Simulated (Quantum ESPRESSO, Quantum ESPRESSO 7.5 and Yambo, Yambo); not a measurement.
# WSeS (2H monolayer (Janus)): G0W0 with and without spin-orbit coupling

Wanted: the effect of spin-orbit coupling on the quasiparticle gap of WSeS (2H monolayer (Janus)).

Calculated with Quantum ESPRESSO 7.5 and Yambo 5.3.0; PBE and many-body steps on it, plane waves.

**The experiments to reproduce.**

- Gap 1.84 eV: optical gap, neutral exciton emission from PL; photoluminescence; 300 K; monolayer (non-encapsulated monolayer on SiO2/Si) (“The Defects Genome of 2D Janus Transition Metal Dichalcogenides”, 2024, arxiv:2403.06165).

### Step 1. The starting structure

The cell holds 3 atoms: 1 W, 1 S and 1 Se. Its edges and angles: a = 3.253 Å, b = 3.253 Å, c = 16.000 Å, α = 90.0°, β = 90.0°, γ = 120.0°. Vacuum lies along c.

Coordinates:

```cif
data_structure
_symmetry_space_group_name_H-M 'P 1'
_symmetry_Int_Tables_number 1
_cell_length_a 3.2527
_cell_length_b 3.2527
_cell_length_c 16.0000
_cell_angle_alpha 90.000
_cell_angle_beta 90.000
_cell_angle_gamma 120.000
_cell_volume 146.60
loop_
_atom_site_label
_atom_site_type_symbol
_atom_site_fract_x
_atom_site_fract_y
_atom_site_fract_z
_atom_site_occupancy
W1 W 0.33333 0.66667 0.50369 1
S2 S 0.66667 0.33333 0.59974 1
Se3 Se 0.66667 0.33333 0.39657 1
```

The structure was relaxed with PBE. The runs that relaxed it are not among those shown. Spin-orbit coupling is left out unless a step names it.

### Step 2. Empty states on the mesh, 6×6×1 mesh, 101 bands

This step: Quantum ESPRESSO 7.5; DFT, PBE, plane waves, norm-conserving pseudopotentials.

The sums over transitions need many empty states on a uniform mesh; this step solves for them.

pw.in reads:

```
&control
  calculation = 'nscf'
  prefix = 'x'
  outdir = 'o'
  pseudo_dir = 'pseudo'
/
&system
  ibrav = 0
  nat = 3
  ntyp = 3
  ecutwfc = 104.0
  nbnd = 101
  force_symmorphic = .true.
/
&electrons
  conv_thr = 1e-9
  electron_maxstep = 80
  diago_full_acc = .true.
  diago_thr_init = 5e-6
/
ATOMIC_SPECIES
  W 183.84 W.upf
  S 32.06 S.upf
  Se 78.971 Se.upf
CELL_PARAMETERS angstrom
  3.2527335269 -0.0000000002 0.0000000000
  -1.6263667633 2.8169498662 0.0000000000
  0.0000000000 0.0000000000 16.0000000000
ATOMIC_POSITIONS crystal
  W 0.3333333333 0.6666666667 0.5036869203
  S 0.6666666667 0.3333333333 0.5997416286
  Se 0.6666666667 0.3333333333 0.3965714510
K_POINTS automatic
  6 6 1 0 0 0
```

Run with:

```bash
OMP_NUM_THREADS=1 mpirun -n 4 pw.x -nk 4 -in pw.in > pw.out
```

The log of the run:

```text
Program PWSCF v.7.5 starts

     This program is part of the open-source Quantum ESPRESSO suite
     for quantum simulation of materials; please cite
         "P. Giannozzi et al., J. Phys.:Condens. Matter 21 395502 (2009);
         "P. Giannozzi et al., J. Phys.:Condens. Matter 29 465901 (2017);
         "P. Giannozzi et al., J. Chem. Phys. 152 154105 (2020);
     in publications or presentations arising from this work. More details at

     Atomic positions and unit cell read from directory:
     o/x.save/

     Message from routine setup:
[...]
-206.3351-145.8337-145.8337-145.7891 -72.5153 -46.0289 -46.0251 -45.9916
[...]
32.1920  32.5612  33.3263  33.3459  34.0001  34.0636  34.0938  34.4376
    34.6101  35.1568  35.6022  35.8328  35.9567  36.6810  37.0337  37.1033
    37.4130  37.8279  38.1216  38.4557  38.8509

          k =-0.0000-0.5774 0.0000 ( 17688 PWs)   bands (ev):

     [... further k-points ...]

     highest occupied, lowest unoccupied level (ev):     1.5289    3.2240

     XML data file, pseudopotentials, collected wavefunctions

=------------------------------------------------------------------------------=
   JOB DONE.
=------------------------------------------------------------------------------=
```

The job ended after 38 s (4 MPI ranks of Arm Neoverse V1, shared host; peak memory 0.99 GiB).

Numbers from this step:

```
gap                                                           : 1.695 eV
k of the valence top                                          : 0.3333, 0.3333, 0
k of the conduction bottom                                    : 0.3333, 0.3333, 0
least direct gap                                              : 1.695 eV
k points computed                                             : 7
lowest point of the top converged band, above the valence top : 35.49 eV
```

On this mesh the gap is 1.695 eV.

The density comes from a self-consistent run that is not shown.

### Step 3. Conversion and set-up

This step: Yambo 5.3.0; conversion and set-up on PBE, plane waves, norm-conserving pseudopotentials.

The states are converted to the many-body program's format and the q mesh is built.

Run with:

```bash
(cd o/x.save; p2y > p2y.log; mv SAVE ../..); yambo > setup.log
```

The log of the run:

```text
 Yambo, version 5.3.0

 [02] CORE Variables Setup
 =========================

  [02.01] Unit cells
  ==================

  Cell kind             :  HCP
  Atoms in the cell     :  W  S  Se
  number of W  atoms    :  1
  number of S  atoms    :  1
  number of Se atoms    :  1

  List of atomic masses
  Mass of W     :  183.8400
  Mass of S     :  32.06000
  Mass of Se    :  78.97100

  List of atomic coordinates    : [cc]
  W1       : -0.11837E-09   3.5488       15.229      order 1
  S1       :   3.07339   1.77442  18.13356  order 2
[...]
BZ  Q-points                                      :   36

 K/Q-points units:
 rlu = crystal or reduced units; cc = cartesian coordinates; iku = interal k-units

 Q [1]          [rlu]:  0.000000  0.000000  0.000000
 Q [2]          [rlu]: -0.21160E-16  0.16667       0.0000
 Q [3]          [rlu]: -0.42320E-16  0.33333       0.0000
 Q [4]          [rlu]:  0.63480E-16 -0.50000       0.0000
 Q [5]          [rlu]:  0.166667  0.166667  0.000000
 Q [6]          [rlu]:  0.166667  0.333333  0.000000
 Q [7]          [rlu]:  0.333333  0.333333  0.000000

  [03.01] X indexes
  =================

   [03.01.01] Sigma indexes
   ========================

 [06] Game Over & Game summary
```

### Step 4. Scalar-relativistic

Now the one-shot GW correction: screening in the RPA, then the self-energy of the levels asked for.

This step: G0W0 on PBE, plane waves, norm-conserving pseudopotentials.

gw1.in reads:

```
HF_and_locXC
gw0
dyson
ppa
em1d
rim_cut
rim_w
RandQpts= 3000000
RandGvec= 100 RL
CUTGeo= "slab z"
RandGvecW= 9 RL
EXXRLvcs= 104 Ry
VXCRLvcs= 416 Ry
Chimod= "HARTREE"
% BndsRnXp
 1 | 101 |
%
NGsBlkXp= 8 Ry
% LongDrXp
 1 | 1 | 0 |
%
% GbndRnge
 1 | 101 |
%
DysSolver= "n"
ExtendOut
PPAPntXp= 27.21138 eV
% QPkrange
 7 | 7 | 21 | 24 |
 1 | 1 | 21 | 24 |
%
```

Run with:

```bash
OMP_NUM_THREADS=1 mpirun -n 4 yambo -F gw1.in -J gw1 -C gw1 > gw1.log
```

The log of the run:

```text
 Yambo, version 5.3.0

 [02] CORE Variables Setup
 =========================

  [... cell, symmetries and grids as in the set-up ...]

  [02.05] Energies & Occupations
  ==============================

  [X] === General ===
  [X] Electronic Temperature                        :  0.000000  0.000000 [eV K]
  [X] Bosonic    Temperature                        :  0.000000  0.000000 [eV K]
  [X] Finite Temperature mode                       : no
  [X] El. density                                   :  0.30013E+24 [cm-3]
  [X] Fermi Level                                   :  1.528942 [eV]

  [X] === Gaps and Widths ===
  [X] Conduction Band Min                           :  1.695091 [eV]
  [X] Valence Band Max                              :  0.000000 [eV]
  [X] Filled Bands                                  :  22
  [X] Empty Bands                                   :   23  101
  [X] Direct Gap                                    :  1.695091 [eV]
  [X] Direct Gap localized at k                     :   7
  [X] Indirect Gap                                  :  1.695091 [eV]
  [X] Indirect Gap between kpts                     :   7   7
  [X] Last valence band width                       :  1.114507 [eV]
  [X] 1st conduction band width                     :  1.200672 [eV]

 [03] Transferred momenta grid and indexing
 ==========================================

 IBZ Q-points                                      :   7
 BZ  Q-points                                      :   36

 K/Q-points units:
 rlu = crystal or reduced units; cc = cartesian coordinates; iku = interal k-units

 Q [1]          [rlu]:  0.000000  0.000000  0.000000
 Q [2]          [rlu]: -0.21160E-16  0.16667       0.0000
 Q [3]          [rlu]: -0.42320E-16  0.33333       0.0000
 Q [4]          [rlu]:  0.63480E-16 -0.50000       0.0000
 Q [5]          [rlu]:  0.166667  0.166667  0.000000
 Q [6]          [rlu]:  0.166667  0.333333  0.000000
 Q [7]          [rlu]:  0.333333  0.333333  0.000000

 [04] Coloumb potential Random Integration (RIM)
 ===============================================

 Performing RIM of v_slab

  [04.01] RIM initialization
  ==========================

  * Diagonal components only detected *

  8 x (sBL volume)        :  0.055716 [a.u.]
  sBZ random points       :  3000000
  Points outside the sBZ  :  24001124
  RL volume               :  0.250724 [a.u.]
  Integrated volume       :  0.250712 [a.u.]

  [04.02] RIM integrals
  =====================

  Gamma point sphere radius             :  0.046191 [a.u.]
  Points outside the sphere             :  2398760
  [Int_sBZ(q=0) 1/q^2]*(Vol_sBZ)^(-1/3) =:  7.607695
                                 should be <:  7.795600

  Summary of Coulomb integrals for non-metallic bands |Q|[au] RIM/Bare

  Q [1] 0.100000E-4 0.975896 * Q [2] 0.196721 1.061107
  Q [5] 0.340731 1.039450 * Q [3] 0.393442 1.032006
  Q [6] 0.520475 1.019573 * Q [4] 0.590163 1.015582
  Q [7] 0.681461 1.011505
  Non-periodic chartesian directions : none
  Optical renormalization            :  30.23562 [au]
  Polarizability dimension           : length

 [05] Coloumb potential CutOffslab
 =================================

 Cut directionsZ
 Slab Cutoff:Z
 Symmetry test passed : yes

 [06] Dipoles
 ============

  [06.01] Setup: observables and procedures
  =========================================

  [WARNING] [x,Vnl] slows the Dipoles computation. To neglect it rename the ns.kb_pp file

 [07] Dynamic Dielectric Matrix (PPA)
 ====================================

 [WR./gw1//ndb.pp]---------------------------------------------------------------
  Brillouin Zone Q/K grids (IBZ/BZ)                :    7   36    7   36
  RL vectors                                       :  21345 [WF]
  Coulomb cutoff potential                         : slab z
  Electronic Temperature                           :  0.000000 [K]
  Bosonic    Temperature                           :  0.000000 [K]
  PPA    diel. fun.  energies                      : Perdew, Burke & Ernzerhof(X)+Perdew, Burke & Ernzerhof(C)
[...]
E_xc :  -70.36478 [Ry]

  Local XC kind (lXC) : Perdew, Burke & Ernzerhof(X)+Perdew, Burke & Ernzerhof(C)
  Non-Local XC kind (nlXC) : Hartree-Fock

  Corrections @ K [1] :  [eV]
 <21|nlXC|21> = -17.33948 -0.12410E-16 <21|lXC|21> = -15.92001  0.18882E-15
 <22|nlXC|22> = -15.21310 -0.24951E-17 <22|lXC|22> = -14.41395  0.37763E-15
 <23|nlXC|23> = -10.69936  0.50585E-17 <23|lXC|23> = -15.24514  0.18882E-15
 <24|nlXC|24> = -10.69935 -0.13705E-18 <24|lXC|24> = -15.24514  0.000000

  Corrections @ K [7] :  [eV]
 <21|nlXC|21> = -17.50769  0.43284E-17 <21|lXC|21> = -14.55877  0.94408E-16
 <22|nlXC|22> = -15.59302  0.64060E-17 <22|lXC|22> = -15.22409  0.18882E-15
 <23|nlXC|23> = -11.97245  0.12083E-17 <23|lXC|23> = -16.25804  0.18882E-15
 <24|nlXC|24> = -9.576207 -0.97816E-18 <24|lXC|24> = -14.44133  0.000000

  [08.01] Hartree-Fock occupations report
  =======================================

  [Hartree-Fock] === General ===
  [Hartree-Fock] Electronic Temperature             :  0.000000  0.000000 [eV K]
  [Hartree-Fock] Bosonic    Temperature             :  0.000000  0.000000 [eV K]
  [Hartree-Fock] Finite Temperature mode            : no
  [Hartree-Fock] El. density                        :  0.30013E+24 [cm-3]
  [Hartree-Fock] Fermi Level                        :  1.528942 [eV]

  [Hartree-Fock] === Gaps and Widths ===
  [Hartree-Fock] Conduction Band Min                :  1.817156 [eV]
  [Hartree-Fock] Valence Band Max                   : -0.345803 [eV]
  [Hartree-Fock] Filled Bands                       :  22
  [Hartree-Fock] Empty Bands                        :   23  101
  [Hartree-Fock] Direct Gap                         :  2.519171 [eV]
  [Hartree-Fock] Direct Gap localized at k          :   5
  [Hartree-Fock] Indirect Gap                       :  2.162959 [eV]
  [Hartree-Fock] Indirect Gap between kpts          :   2   5
  [Hartree-Fock] Last valence band width            :  0.768705 [eV]
  [Hartree-Fock] 1st conduction band width          :  5.624384 [eV]

 [09] Dyson equation: Newton solver
 ==================================

  [09.01] RIM-W interpolation
  ===========================

  [WARNING] RIM-W works only for 2D semiconductors with slab cutoff
  Found compatible q grid: 2D
  q_min[ 1 ]:  0.16667      0.13640E-11   0.0000     [rlu]
   0.166667  0.083333  0.000000 [iku]
  q_min[ 2 ]:  0.21160E-16  0.16667       0.0000     [rlu]
   0.11833E-10  0.16667       0.0000     [iku]
  G-vectors :   9
  G-vectors loaded:   63
  Number of interpolated frequencies:  2

  Evaluating coefficients q = 0
  Evaluating coefficients q = 0

  [09.02] RIM-W integrals
  =======================

  8 x (sBL volume)        :  0.055716 [a.u.]
  sBZ random points       :  3000000
  Points outside the sBZ  :  24001124
  RL volume               :  0.250724 [a.u.]
  Integrated volume       :  0.250712 [a.u.]

  [09.03] RIM integrals
  =====================

  Comparison between head Wc = W - v averages: < Wc > [au] RIM-W/RIM

   < -Wc [Q = 1] > 0.416532E-1 0.603402E-4 * < -Wc [Q = 2] > 0.005379 0.005171
   < -Wc [Q = 3] > 0.939848E-3 0.921324E-3 * < -Wc [Q = 4] > 0.317494E-3 0.314119E-3
   < -Wc [Q = 5] > 0.001369 0.001335 * < -Wc [Q = 6] > 0.448316E-3 0.443173E-3
   < -Wc [Q = 7] > 0.214009E-3 0.212552E-3

  Comparison between head Wc = W - v averages: < Wc > [au] RIM-W/RIM

   < -Wc [G = 1,G`=0] > 0.416532E-1 0.603402E-4 * < -Wc [G = 2,G`=0] >-0.002782 0.000000
   < -Wc [G = 3,G`=0] >-0.002782 0.000000 * < -Wc [G = 4,G`=0] > 0.224192E-4  0.00000
   < -Wc [G = 5,G`=0] > 0.224212E-4  0.00000 * < -Wc [G = 6,G`=0] > 0.170468E-3  0.00000
   < -Wc [G = 7,G`=0] > 0.170468E-3  0.00000 * < -Wc [G = 8,G`=0] >-0.320456E-4  0.00000
   < -Wc [G = 9,G`=0] >-0.320462E-4  0.00000

 [10] G0W0 (W PPA)
 =================

 [  GW  ] Bands range     :    1  101
 [GW/PPA] G damping       :  0.100000 [eV]

 QP @ state[ 1 ] K range:  1  1
 QP @ state[ 1 ] b range:  21  24
 QP @ state[ 2 ] K range:   7   7
 QP @ state[ 2 ] b range:  21  24

  Sc/G bands                                       :    1  101
  Sc/G damping                                     :  0.100000 ev
  Sc bands terminator                              : no
  Sx RL components                                 :  17607

  QP @ state[ 1 ] K range                          :  1  1
  QP @ state[ 1 ] b range                          :  21  24
  QP @ state[ 2 ] K range                          :   7   7
  QP @ state[ 2 ] b range                          :  21  24
  GF energies kind                                 : Perdew, Burke & Ernzerhof(X)+Perdew, Burke & Ernzerhof(C)
  GF WF`s kind                                     : Perdew, Burke & Ernzerhof(X)+Perdew, Burke & Ernzerhof(C)
  Xs energies kind                                 : Perdew, Burke & Ernzerhof(X)+Perdew, Burke & Ernzerhof(C)
  Xs WF`s kind                                     : Perdew, Burke & Ernzerhof(X)+Perdew, Burke & Ernzerhof(C)

 [14] Game Over & Game summary
```

This step gave:

| Quantity | Value |
| --- | --- |
| G0W0 gap on the points computed | 2.657 eV |
| starting gap on the mesh | 1.695 eV |
| k of the valence top | 0.3333, 0.3333, 0 |
| k of the conduction bottom | 0.3333, 0.3333, 0 |
| least direct G0W0 gap on the computed points | 2.657 eV |
| Z at the valence top | 0.7539 |
| Z at the conduction bottom | 0.7507 |

The gap on the mesh goes from 1.70 eV to 2.66 eV, a correction of +0.96 eV.

### Step 5. Empty states on the mesh, 6×6×1 mesh, 202 bands

This step: Quantum ESPRESSO 7.5; DFT, PBE with spin-orbit coupling, plane waves, norm-conserving pseudopotentials.

Changes to pw.in since step 2:

```diff
@@ -11,4 +11,6 @@
   ecutwfc = 104.0
-  nbnd = 101
+  nbnd = 202
   force_symmorphic = .true.
+  noncolin = .true.
+  lspinorb = .true.
 /
```

Run with:

```bash
OMP_NUM_THREADS=1 mpirun -n 4 pw.x -nk 4 -in pw.in > pw.out
```

The log of the run:

```text
[banner, memory and clock lines left out]
Program PWSCF v.7.5 starts

     Atomic positions and unit cell read from directory:
     o/x.save/

     Message from routine setup:
     using ibrav=0 with symmetry is DISCOURAGED, use correct ibrav instead

     G-vector sticks info

     bravais-lattice index     =            0
     lattice parameter (alat)  =       6.1468  a.u.
     unit-cell volume          =     989.3369 (a.u.)^3
     number of atoms/cell      =            3
     number of atomic types    =            3
     number of electrons       =        44.00
[...]
[... 14 further rows ...]
[...]
37.0228  37.0262

          k = 0.0000 0.3849 0.0000 ( 17727 PWs)   bands (ev):

  -206.2446-206.2446-149.7235-149.7235-143.8667-143.8667-143.8379-143.8379
[...]
13.6556  13.6910  14.7061  14.7165  15.0905  15.1149  15.2134  15.3033
     [... 14 further rows ...]
    37.4025  37.4276  37.8280  37.8300  38.1040  38.1372  38.4402  38.4710
    38.8351  38.8577

          k =-0.0000-0.5774 0.0000 ( 17688 PWs)   bands (ev):

     [... further k-points ...]

     highest occupied, lowest unoccupied level (ev):     1.7649    3.1936

     XML data file, pseudopotentials, collected wavefunctions
```

Elapsed: 3.7 min, on 4 MPI ranks; peak memory 2.8 GiB; 15 min of CPU time.

Numbers from this step:

- gap: 1.429 eV
- k of the valence top: 0.3333, 0.3333, 0
- k of the conduction bottom: 0.3333, 0.3333, 0
- least direct gap: 1.429 eV
- k points computed: 7
- lowest point of the top converged band, above the valence top: 35.26 eV

On this mesh the gap is 1.429 eV.

The density comes from a self-consistent run that is not shown, made with spin-orbit coupling and fully relativistic files.

### Step 6. Conversion and set-up

This step: Yambo 5.3.0; conversion and set-up on PBE with spin-orbit coupling, plane waves, norm-conserving pseudopotentials.

Run with:

```bash
(cd o/x.save; p2y > p2y.log; mv SAVE ../..); yambo > setup.log
```

The log of the run:

```text
 Yambo, version 5.3.0

 [02] CORE Variables Setup
 =========================

  [02.01] Unit cells
  ==================

  Cell kind             :  HCP
  Atoms in the cell     :  W  S  Se
  number of W  atoms    :  1
  number of S  atoms    :  1
  number of Se atoms    :  1

  List of atomic masses
  Mass of W     :  183.8400
  Mass of S     :  32.06000
  Mass of Se    :  78.97100

  List of atomic coordinates    : [cc]
  W1       : -0.11837E-09   3.5488       15.229      order 1
  S1       :   3.07339   1.77442  18.13356  order 2
[...]
BZ  Q-points                                      :   36

 K/Q-points units:
 rlu = crystal or reduced units; cc = cartesian coordinates; iku = interal k-units

 Q [1]          [rlu]:  0.000000  0.000000  0.000000
 Q [2]          [rlu]: -0.21160E-16  0.16667       0.0000
 Q [3]          [rlu]: -0.42320E-16  0.33333       0.0000
 Q [4]          [rlu]:  0.63480E-16 -0.50000       0.0000
 Q [5]          [rlu]:  0.166667  0.166667  0.000000
 Q [6]          [rlu]:  0.166667  0.333333  0.000000
 Q [7]          [rlu]:  0.333333  0.333333  0.000000

  [03.01] X indexes
  =================

   [03.01.01] Sigma indexes
   ========================

 [06] Game Over & Game summary
```

[end of part 1 of 2]

[Paths, hosts, dates, memory and timing lines, banners, echoed tables and standing remarks are left out of the program output.]

[Logs are printed without paths, hosts, clocks, repeated set-up lines and the standing remarks that a program may print on its own settings, such as how far it seeks lower states.]

[Runs of the session that timed out or met a known fault of the program may be left out.]

[Hosts, paths, dates, database ids (printed as entryN), source tags and the programs' standing remarks are cut or masked in the printed files.]
